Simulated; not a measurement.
**Charge state −1 of O_Br in KBr (Fm-3m)**

How does the lattice of KBr (Fm-3m) respond to O_Br at charge −1, and which states lie at the filling edge? The model is a cell of 64 host atoms with 1 Br taken out and 1 O put in.

Method: plane-wave PAW DFT, PBE; relaxation and single points of a defect supercell at fixed charge in a uniform background.

## 1. Starting point

The cell holds 64 atoms: 32 K, 31 Br and 1 O. Cell: a = 13.402 Å, b = 13.402 Å, c = 13.402 Å, α = 90.0°, β = 90.0°, γ = 90.0°. It derives from KBr (space group Fm-3m). Nearest the centre at fractional (0.250, 0.500, 0.500): O31 at 0.00 Å, K28 at 3.35 Å, K27 at 3.35 Å, K12 at 3.35 Å, K19 at 3.35 Å, K25 at 3.35 Å, K57 at 3.35 Å, Br24 at 4.74 Å. The cell carries charge −1.

Coordinates:

```xyz
64
Lattice="13.4017 0.0000 0.0000 0.0000 13.4017 0.0000 0.0000 0.0000 13.4017" Properties=species:S:1:pos:R:3 pbc="T T T"
K     0.0000    0.0000    0.0000
K     0.0000    3.3504    3.3504
K     3.3504    0.0000    3.3504
K     3.3504    3.3504    0.0000
Br    0.0000    0.0000    3.3504
Br    0.0000    3.3504    0.0000
Br    3.3504    0.0000    0.0000
Br    3.3504    3.3504    3.3504
K     0.0000    0.0000    6.7009
K     0.0000    3.3504   10.0513
K     3.3504    0.0000   10.0513
K     3.3504    3.3504    6.7009
Br    0.0000    0.0000   10.0513
Br    0.0000    3.3504    6.7009
Br    3.3504    0.0000    6.7009
Br    3.3504    3.3504   10.0513
K     0.0000    6.7009    0.0000
K     0.0000   10.0513    3.3504
K     3.3504    6.7009    3.3504
K     3.3504   10.0513    0.0000
Br    0.0000    6.7009    3.3504
Br    0.0000   10.0513    0.0000
Br    3.3504    6.7009    0.0000
Br    3.3504   10.0513    3.3504
K     0.0000    6.7009    6.7009
K     0.0000   10.0513   10.0513
K     3.3504    6.7009   10.0513
K     3.3504   10.0513    6.7009
Br    0.0000    6.7009   10.0513
Br    0.0000   10.0513    6.7009
O     3.3504    6.7009    6.7009
Br    3.3504   10.0513   10.0513
K     6.7009    0.0000    0.0000
K     6.7009    3.3504    3.3504
K    10.0513    0.0000    3.3504
K    10.0513    3.3504    0.0000
Br    6.7009    0.0000    3.3504
Br    6.7009    3.3504    0.0000
Br   10.0513    0.0000    0.0000
Br   10.0513    3.3504    3.3504
K     6.7009    0.0000    6.7009
K     6.7009    3.3504   10.0513
K    10.0513    0.0000   10.0513
K    10.0513    3.3504    6.7009
Br    6.7009    0.0000   10.0513
Br    6.7009    3.3504    6.7009
Br   10.0513    0.0000    6.7009
Br   10.0513    3.3504   10.0513
K     6.7009    6.7009    0.0000
K     6.7009   10.0513    3.3504
K    10.0513    6.7009    3.3504
K    10.0513   10.0513    0.0000
Br    6.7009    6.7009    3.3504
Br    6.7009   10.0513    0.0000
Br   10.0513    6.7009    0.0000
Br   10.0513   10.0513    3.3504
K     6.7009    6.7009    6.7009
K     6.7009   10.0513   10.0513
K    10.0513    6.7009   10.0513
K    10.0513   10.0513    6.7009
Br    6.7009    6.7009   10.0513
Br    6.7009   10.0513    6.7009
Br   10.0513    6.7009    6.7009
Br   10.0513   10.0513   10.0513
```

Known beforehand: the electronic dielectric constant, 2.50, and the static one, 5.66, computed on the host (DFPT, PBE).

The cell's shortest repeat is 13.4 Å.

## 2. Relaxing the atoms, PBE

Random displacements of about 0.03 Å break the site symmetry at the start, so that the relaxation can reach a distorted minimum if there is one. Forces are taken at the zone centre alone. The cell holds 1 electron more than the neutral one, with a uniform background that keeps it neutral on the whole.

The input, qm1.relax_smeared/input.yaml:

```yaml
crystal:
  lattice:
    - [6.70085131, 0.0, 0.0]
    - [0.0, 6.70085131, 0.0]
    - [0.0, 0.0, 6.70085131]
  atoms:
    - { symbol: K, position: [0.0, 0.0, 0.0] }
    - { symbol: K, position: [0.0, 0.5, 0.5] }
    - { symbol: K, position: [0.5, 0.0, 0.5] }
    - { symbol: K, position: [0.5, 0.5, 0.0] }
    - { symbol: Br, position: [0.0, 0.0, 0.5] }
    - { symbol: Br, position: [0.0, 0.5, 0.0] }
    - { symbol: Br, position: [0.5, 0.0, 0.0] }
    - { symbol: Br, position: [0.5, 0.5, 0.5] }
  supercell: [2, 2, 2]
  defects: [{ substitution: { at: 30, symbol: O } }]
total_charge: -1
basis:
  ecutwfc: 420
  xc_grid: 2
hamiltonian:
  xc: pbe
  pseudopotentials: { kind: paw, paw: { folder: soft_1 } }
kpoints:
  mp_grid: { grid: [1, 1, 1] }
scf:
  occupations: { method: fermi_dirac, width: 0.01 }
  max_iter: 60
output:
  forces: true
  charged_corrections: { epsilon: 2.5, static_epsilon: 5.66 }
relax:
  f_tol: 0.008
  max_steps: 80
  random_displacement: { amplitude: 0.03, seed: 5 }
checkpoint:
  write: "../qm1.relax_smeared.run"
  compress: false
  write_wavefunctions: true
  write_every: 100000
```

On the command line:

```console
dft run input.yaml --threads 4 --pin off --max-ram 7536MiB --backend cpu --events-out ev --progress --plain --runs-dir out
```

Numbers of over 12 decimals in the logs are rounded to 6 here.

The log of the run:

```text
[... repeated set-up lines and file paths are left out, and long positions are rounded to six places ...]
Engine: dft, aarch64-unknown-linux-gnu
Pseudopotentials: kind: paw
Pseudopotential: K, paw, valence charge 9, recommended cutoff 420 eV (normal), soft_1/K.paw
Pseudopotential: Br, paw, valence charge 7, recommended cutoff 420 eV (normal), soft_1/Br.paw
Pseudopotential: O, paw, valence charge 6, recommended cutoff 420 eV (normal), soft_1/O.paw
Functional definition: PBE
  parameter kappa = 0.804
  parameter beta = 0.066725
  exchange = pbe_x(kappa = kappa, mu = beta*pi^2/3)
  correlation = pbe_c(beta = beta)
Crystal: 64 atoms, lattice volume = 2407.021 Å³
Basis set: ecut = 420 eV, 47089 PW (Γ), exchange–correlation on 180×180×180 points (8 copies of the dense FFT grid, shifted against one another)
Bands: 320, of which v1, the nominal top of the filled ones, is band 256 counted from 1 (255 counted from 0)
Symmetry: 1 space group operations
k-points: 1
Non-local potential: K, projectors of the file, l = 0: 3, l = 1: 2, l = 2: 2
Non-local potential: Br, projectors of the file, l = 0: 2, l = 1: 2, l = 2: 2
Non-local potential: O, projectors of the file, l = 0: 2, l = 1: 2, l = 2: 1
PAW form: soft (Blöchl's): semilocal exchange-correlation on the pseudo side does not see the compensation charge
PAW one-centre angular grid: K, 110 points (default); XC on 64 Gauss nodes
PAW one-centre angular grid: Br, 110 points (default); XC on 64 Gauss nodes
PAW one-centre angular grid: O, 110 points (default); XC on 64 Gauss nodes
Initial density: superposition of atomic densities (chi_scale 0.1, normalization cell, long waves kept (reshape's long-wave potential 0.08 eV rms))
Initial wavefunctions: pseudopotential atomic-orbital guess
Functional: x = pbe(κ = 0.804, μ = 0.219515), c = pbe(β = 0.066725)
SCF iter   1: F=—  HF=-136179.711680 eV  |F-HF|=—  |Δ(HF+E_count)|=         —  Δρ=3.69e-2  dr2=5.10e1  ethr=3.10e-3  ⟨swp⟩=6.0  Hψ=1217  notcnv=0  defer=25
preconditioner: auto → Resta (q_TF=auto, 2.108 Å⁻¹)  ε∞=3.9  [insulator: Δε(μ)=0.133 eV  Ē_g=6.201 eV  σ=0.010 eV  W_gap=1.00  n_scr=388 (ndim 8)  ℏωp=10.5 eV  f_vac=0.000  D(μ)=0.68/eV (n_scr^D=0)  ε∞_Penn≈3.9]
SCF iter   2: F=—  HF=-136162.838682 eV  |F-HF|=—  |Δ(HF+E_count)|=    1.69e1  Δρ=1.37e-2  dr2=1.01e1  ethr=3.10e-3  ⟨swp⟩=3.0  Hψ=643  notcnv=0  defer=54
SCF iter   3: F=—  HF=-136158.891771 eV  |F-HF|=—  |Δ(HF+E_count)|=    3.95e0  Δρ=4.51e-3  dr2=7.57e-1  ethr=1.97e-3  ⟨swp⟩=3.0  Hψ=536  notcnv=0  defer=54
SCF iter   4: F=—  HF=-136159.205127 eV  |F-HF|=—  |Δ(HF+E_count)|=   3.13e-1  Δρ=1.90e-2  dr2=2.35e1  ethr=1.48e-4  ⟨swp⟩=4.0  Hψ=573  notcnv=0  defer=54
SCF iter   5: F=—  HF=-136158.910380 eV  |F-HF|=—  |Δ(HF+E_count)|=   2.95e-1  Δρ=2.89e-3  dr2=2.05e-1  ethr=1.48e-4  ⟨swp⟩=2.0  Hψ=369  notcnv=0  defer=54
SCF iter   6: F=—  HF=-136158.953547 eV  |F-HF|=—  |Δ(HF+E_count)|=   4.32e-2  Δρ=1.32e-2  dr2=1.14e1  ethr=3.99e-5  ⟨swp⟩=2.0  Hψ=475  notcnv=0  defer=54  recentre
SCF iter   7: F=—  HF=-136158.943914 eV  |F-HF|=—  |Δ(HF+E_count)|=   9.63e-3  Δρ=7.40e-3  dr2=1.81e0  ethr=3.99e-5  ⟨swp⟩=2.0  Hψ=363  notcnv=0  defer=54
SCF iter   8: F=—  HF=-136158.946992 eV  |F-HF|=—  |Δ(HF+E_count)|=   3.08e-3  Δρ=2.15e-3  dr2=1.57e-1  ethr=3.99e-5  ⟨swp⟩=2.0  Hψ=373  notcnv=0  defer=54
SCF iter   9: F=—  HF=-136158.946528 eV  |F-HF|=—  |Δ(HF+E_count)|=   4.64e-4  Δρ=1.91e-3  dr2=1.62e-1  ethr=3.07e-5  ⟨swp⟩=1.0  Hψ=368  notcnv=0  defer=54
SCF iter  10: F=—  HF=-136158.943351 eV  |F-HF|=—  |Δ(HF+E_count)|=   3.18e-3  Δρ=1.51e-3  dr2=1.39e-1  ethr=3.07e-5  ⟨swp⟩=2.0  Hψ=363  notcnv=0  defer=54
SCF iter  11: F=—  HF=-136158.940388 eV  |F-HF|=—  |Δ(HF+E_count)|=   2.96e-3  Δρ=1.38e-3  dr2=1.18e-1  ethr=2.72e-5  ⟨swp⟩=1.0  Hψ=266  notcnv=0  defer=54
SCF iter  12: F=—  HF=-136158.936720 eV  |F-HF|=—  |Δ(HF+E_count)|=   3.67e-3  Δρ=1.13e-3  dr2=7.98e-2  ethr=2.31e-5  ⟨swp⟩=1.0  Hψ=266  notcnv=0  defer=54
SCF iter  13: F=—  HF=-136158.939905 eV  |F-HF|=—  |Δ(HF+E_count)|=   3.18e-3  Δρ=4.38e-3  dr2=1.21e0  ethr=1.56e-5  ⟨swp⟩=2.0  Hψ=269  notcnv=0  defer=54  recentre
SCF iter  14: F=—  HF=-136158.934450 eV  |F-HF|=—  |Δ(HF+E_count)|=   5.45e-3  Δρ=7.01e-4  dr2=3.03e-2  ethr=1.56e-5  ⟨swp⟩=1.0  Hψ=368  notcnv=0  defer=54
SCF iter  15: F=—  HF=-136158.936225 eV  |F-HF|=—  |Δ(HF+E_count)|=   1.77e-3  Δρ=2.42e-3  dr2=3.64e-1  ethr=5.92e-6  ⟨swp⟩=2.0  Hψ=269  notcnv=0  defer=54  recentre
SCF iter  16: F=—  HF=-136158.936070 eV  |F-HF|=—  |Δ(HF+E_count)|=   1.55e-4  Δρ=2.32e-3  dr2=3.35e-1  ethr=5.92e-6  ⟨swp⟩=1.0  Hψ=266  notcnv=0  defer=54
SCF iter  17: F=—  HF=-136158.935009 eV  |F-HF|=—  |Δ(HF+E_count)|=   1.06e-3  Δρ=1.55e-3  dr2=1.55e-1  ethr=5.92e-6  ⟨swp⟩=1.0  Hψ=266  notcnv=0  defer=54
SCF iter  18: F=—  HF=-136158.934711 eV  |F-HF|=—  |Δ(HF+E_count)|=   2.98e-4  Δρ=8.01e-4  dr2=3.98e-2  ethr=5.92e-6  ⟨swp⟩=2.0  Hψ=269  notcnv=0  defer=54
SCF iter  19: F=—  HF=-136158.933875 eV  |F-HF|=—  |Δ(HF+E_count)|=   8.36e-4  Δρ=3.77e-4  dr2=8.49e-3  ethr=5.92e-6  ⟨swp⟩=1.0  Hψ=266  notcnv=0  defer=54
SCF iter  20: F=—  HF=-136158.933697 eV  |F-HF|=—  |Δ(HF+E_count)|=   1.78e-4  Δρ=4.72e-5  dr2=1.54e-4  ethr=1.66e-6  ⟨swp⟩=1.0  Hψ=266  notcnv=0  defer=54
SCF iter  21: F=—  HF=-136158.933681 eV  |F-HF|=—  |Δ(HF+E_count)|=   1.59e-5  Δρ=1.56e-5  dr2=6.95e-6  ethr=3.01e-8  ⟨swp⟩=2.0  Hψ=491  notcnv=0  defer=54
SCF iter  22: F=—  HF=-136158.933682 eV  |F-HF|=—  |Δ(HF+E_count)|=   1.05e-6  Δρ=1.22e-5  dr2=5.69e-6  ethr=1.36e-9  ⟨swp⟩=2.0  Hψ=267  notcnv=0  defer=54
SCF iter  23: F=-136158.933682 eV  HF=-136158.933683 eV  |F-HF|=7.90e-7  |Δ(HF+E_count)|=   8.74e-7  Δρ=5.13e-6  dr2=1.06e-6  ethr=3.13e-10  ⟨swp⟩=2.0  Hψ=817  notcnv=0
SCF 1 converged in 23 iterations: F = -136158.933682 eV  dr2 = 1.06e-6
  greatest PAW one-centre occupation: 0.987 electrons in one spin orbital (limit 2), on the K atom at site 49 (counted from 0), in its partial waves of l = 0
relax step   1: F+E_penalty+E_count = -136158.93368201 eV  Δ(F+E_penalty+E_count) = +0.000e0 eV  max|allowed force component| = 7.712e-1 eV/Å  Δτ_max = 0.0000 Å  (23 SCF iters, dr2 threshold 1.60e-6 eV, accepted)
[... the SCF cycles and remarks between the steps are left out from here to the last step ...]
relax step   2: F+E_penalty+E_count = -136159.82987436 eV  Δ(F+E_penalty+E_count) = -8.962e-1 eV  max|allowed force component| = 6.211e-1 eV/Å  Δτ_max = 0.1961 Å  (7 SCF iters, dr2 threshold 3.72e-5 eV, accepted)
relax step   3: F+E_penalty+E_count = -136160.43599063 eV  Δ(F+E_penalty+E_count) = -6.061e-1 eV  max|allowed force component| = 3.977e-1 eV/Å  Δτ_max = 0.1939 Å  (6 SCF iters, dr2 threshold 2.41e-5 eV, accepted)
relax step   4: F+E_penalty+E_count = -136160.74230909 eV  Δ(F+E_penalty+E_count) = -3.063e-1 eV  max|allowed force component| = 9.477e-2 eV/Å  Δτ_max = 0.1958 Å  (6 SCF iters, dr2 threshold 6.49e-5 eV, accepted)
relax step   5: F+E_penalty+E_count = -136160.75752020 eV  Δ(F+E_penalty+E_count) = -1.521e-2 eV  max|allowed force component| = 3.527e-2 eV/Å  Δτ_max = 0.0660 Å  (7 SCF iters, dr2 threshold 5.61e-7 eV, accepted)
relax step   6: F+E_penalty+E_count = -136160.76007775 eV  Δ(F+E_penalty+E_count) = -2.558e-3 eV  max|allowed force component| = 8.316e-3 eV/Å  Δτ_max = 0.0216 Å  (7 SCF iters, accepted)
SCF iter   1: F=—  HF=-136160.760560 eV  |F-HF|=—  |Δ(HF+E_count)|=         —  Δρ=1.16e-4  dr2=4.79e-4  ethr=1.71e-6  ⟨swp⟩=5.0  Hψ=628  notcnv=0  defer=57
SCF iter   2: F=—  HF=-136160.760437 eV  |F-HF|=—  |Δ(HF+E_count)|=   1.23e-4  Δρ=4.11e-5  dr2=4.71e-5  ethr=9.36e-8  ⟨swp⟩=2.0  Hψ=529  notcnv=0  defer=57
SCF iter   3: F=—  HF=-136160.760357 eV  |F-HF|=—  |Δ(HF+E_count)|=   8.09e-5  Δρ=1.52e-5  dr2=5.23e-6  ethr=9.19e-9  ⟨swp⟩=2.0  Hψ=519  notcnv=0  defer=57
SCF iter   4: F=—  HF=-136160.760359 eV  |F-HF|=—  |Δ(HF+E_count)|=   2.56e-6  Δρ=1.99e-5  dr2=9.60e-6  ethr=1.02e-9  ⟨swp⟩=3.0  Hψ=465  notcnv=0  defer=57
SCF iter   5: F=—  HF=-136160.760358 eV  |F-HF|=—  |Δ(HF+E_count)|=   1.49e-6  Δρ=3.12e-6  dr2=2.84e-7  ethr=1.02e-9  ⟨swp⟩=3.0  Hψ=465  notcnv=0  defer=57
SCF iter   6: F=-136160.760358 eV  HF=-136160.760358 eV  |F-HF|=1.80e-8  |Δ(HF+E_count)|=   1.55e-8  Δρ=8.47e-7  dr2=2.23e-8  ethr=1.25e-11  ⟨swp⟩=4.0  Hψ=1026  notcnv=0
SCF 7 converged in 6 iterations: F = -136160.760358 eV  dr2 = 2.23e-8
relax step   7: F+E_penalty+E_count = -136160.76035770 eV  Δ(F+E_penalty+E_count) = -2.800e-4 eV  max|allowed force component| = 1.001e-3 eV/Å  Δτ_max = 0.0098 Å  (6 SCF iters, accepted)
NSCF: frozen V_eff on 1 k-points
the band table was solved once a step of the walk had ended and its energy, with any forces and stress, was formed, with the checks that follow a solve (1416 applications of the Hamiltonian). They found nothing against the state; [...]
SCF converged after 6 iterations
Free energy (F): -136160.760358 eV
Harris-Foulkes:  -136160.760358 eV  (|F-HF|=1.80e-8)
Internal energy: -136160.760358 eV  (E = F + TS)
E sigma→0 (E₀):  -136160.760358 eV
Fermi energy:    4.072315 eV
--- Per-component energies (eV) ---
  E_band       = -4457.610405
  E_kinetic    = 12424.988775
  E_local      = -27535.753546  (includes V_loc(G=0)·N_el)
  E_nonlocal   = 2047.676326
  E_hartree    = 9269.450972
  E_xc         = -10540.134869
  E_vxc        = -8796.569522  (∫ρ·V_xc dr)
  E_paw        = -96908.119047  (= ΣΔE_a)
  E_vpaw       = -1136.854853  (= ΣTr[D̂ρ^β])
  E_aug_tail   = 0.000552  (compensation charges beyond the density's cutoff)
  E_ewald      = -24918.869519
  E_smearing   = -0.000000  (= −TS)
  E_closure    = -0.000000  (closes the sum)
  E_deformation_potential = -8.895841  (in the stress; not in F)
  Σ components = -136160.760358   (vs F -136160.760358, Δ=0.00e0)
--- Forces (eV/Å), atoms counted from 1 ---
  atom   1  K     -0.00023701     0.00009820    -0.00021897
  atom   2  K     -0.00020772    -0.00030280    -0.00042254
  [... 9 atoms left out ...]
  atom  12  K      0.00012699    -0.00040351    -0.00021605
  [... 1 atom left out ...]
  atom  14  Br     0.00015567     0.00057876    -0.00001465
  [... 4 atoms left out ...]
  atom  19  K      0.00000999    -0.00008160    -0.00015150
  [... 4 atoms left out ...]
  atom  24  Br    -0.00001401    -0.00031154     0.00062099
  atom  25  K     -0.00018190     0.00019348     0.00000314
  [... 1 atom left out ...]
  atom  27  K     -0.00002807    -0.00003231     0.00027038
  atom  28  K      0.00015814     0.00020819     0.00002398
  [... 1 atom left out ...]
  atom  30  Br     0.00040881    -0.00024817     0.00002279
  atom  31  O      0.00029136    -0.00000348    -0.00030695
  [... 25 atoms left out ...]
  atom  57  K      0.00046694     0.00003910    -0.00004329
  [... 7 atoms left out ...]
  max |Σ_I F_I| component: 2.69e-5 eV/Å
--- Charged-cell corrections in eV (Makov–Payne, q = -1.000 e, ε = 5.660) ---
  F (periodic)     = -136160.760358  (uncorrected; the corrections below are reported, never added to it)
  E_corr1          = +0.269309  (monopole, q²α_M/2εL)
  F Makov-Payne    = -136160.491049  (F + E_corr1; no measured alignment; for a localised charge, not one spread in a band: unchecked)
  no potential alignment in this run, which stands beside a crystal: run the host's input off dft write-host-input, and read the two finished runs by dft place-levels (neither reads a slab, a wire or a sheet, whose cell leaves a vacuum)
--- Band table (eV) ---
  k-point 0: bands = ["-27.2934", "-27.2920", "-27.2919", "-27.2919", [... 312 left out ...] "8.4486", "8.4486", "8.6602", "8.6602"]
--- Relaxed structure (7 steps of the walk, 7 accepted, 0 SCFs on fresh bases) ---
  F+E_penalty+E_count = -136160.76035770 eV   max|allowed force component| = 1.001e-3 eV/Å
  atoms:
    - { symbol: K, position: [0.001311, 1.4188281457879749e-5, -0.000231] }
    - { symbol: K, position: [0.001231, 0.251171, 0.250922] }
    [... 9 atoms left out ...]
    - { symbol: K, position: [0.250052, 0.296226, 0.499758] }
    [... 1 atom left out ...]
    - { symbol: Br, position: [0.000610, 0.250442, 0.499766] }
    [... 4 atoms left out ...]
    - { symbol: K, position: [0.250048, 0.500042, 0.295765] }
    [... 4 atoms left out ...]
    - { symbol: Br, position: [0.250071, 0.749566, 0.250230] }
    - { symbol: K, position: [0.046116, 0.500017, 0.499741] }
    [... 1 atom left out ...]
    - { symbol: K, position: [0.250056, 0.500055, 0.703524] }
    - { symbol: K, position: [0.250034, 0.703969, 0.499727] }
    [... 1 atom left out ...]
    - { symbol: Br, position: [0.000533, 0.749526, 0.499755] }
    - { symbol: O, position: [0.250034, 0.500040, 0.499756] }
    [... 25 atoms left out ...]
    - { symbol: K, position: [0.453852, 0.500043, 0.499740] }
    [... 7 atoms left out ...]
```

It took 1.7 min on 4 threads of Arm Neoverse V2, shared host; peak memory 2.4 GiB; 6.5 min of CPU time.

Step by step:

| step | energy less that of the first step (eV) | largest force component (eV/Å) |
| --- | --- | --- |
| 1 | 0.0000 | 0.7712 |
| 2 | -0.8962 | 0.6211 |
| 3 | -1.5023 | 0.3977 |
| 4 | -1.8086 | 0.0948 |
| 5 | -1.8238 | 0.0353 |
| 6 | -1.8264 | 0.0083 |
| 7 | -1.8267 | 0.0010 |

The atoms that moved most (Å, from the sites as typed, ahead of the random displacement, the mean shift of all atoms taken out):

| atom | dx | dy | dz | length |
| --- | --- | --- | --- | --- |
| K27 | 0.000 | 0.000 | -0.620 | 0.620 |
| K57 | -0.620 | 0.000 | 0.000 | 0.620 |
| K12 | 0.000 | 0.619 | 0.000 | 0.619 |
| K28 | -0.001 | -0.617 | -0.001 | 0.617 |
| K25 | 0.617 | 0.000 | 0.000 | 0.617 |
| K19 | 0.000 | 0.000 | 0.616 | 0.616 |
| K4 | 0.000 | 0.072 | 0.001 | 0.072 |
| K3 | 0.000 | 0.000 | 0.072 | 0.072 |

The largest force component ends at 0.0010 eV/Å, within the tolerance of 0.008 eV/Å. The energy fell by 1.83 eV, counted from the randomly displaced start.

Neighbours of O31 at the end:

| atom | distance (Å) |
| --- | --- |
| K27 | 2.731 |
| K12 | 2.731 |
| K57 | 2.731 |
| K25 | 2.733 |
| K28 | 2.733 |
| K19 | 2.734 |
| Br30 | 4.729 |
| Br29 | 4.729 |
| Br32 | 4.729 |
| Br21 | 4.729 |
| Br14 | 4.729 |
| Br8 | 4.729 |
| Br16 | 4.729 |
| Br24 | 4.729 |
| Br62 | 4.729 |
| Br53 | 4.729 |

(Continued in part 2 of 2.)

[Logs are printed without paths, hosts, clocks, repeated set-up lines and the standing remarks that a program may print on its own settings, such as how far it seeks lower states.]

[Hosts, paths, dates, database ids (printed as entryN), source tags and the programs' standing remarks are cut or masked in the printed files.]

[A defect's name tells the site on which it was built; relaxed atoms can leave that site.]

[For some hosts the program warned that the k-mesh of the response run may be too coarse for force constants and the static dielectric constant; such warnings are not shown here.]
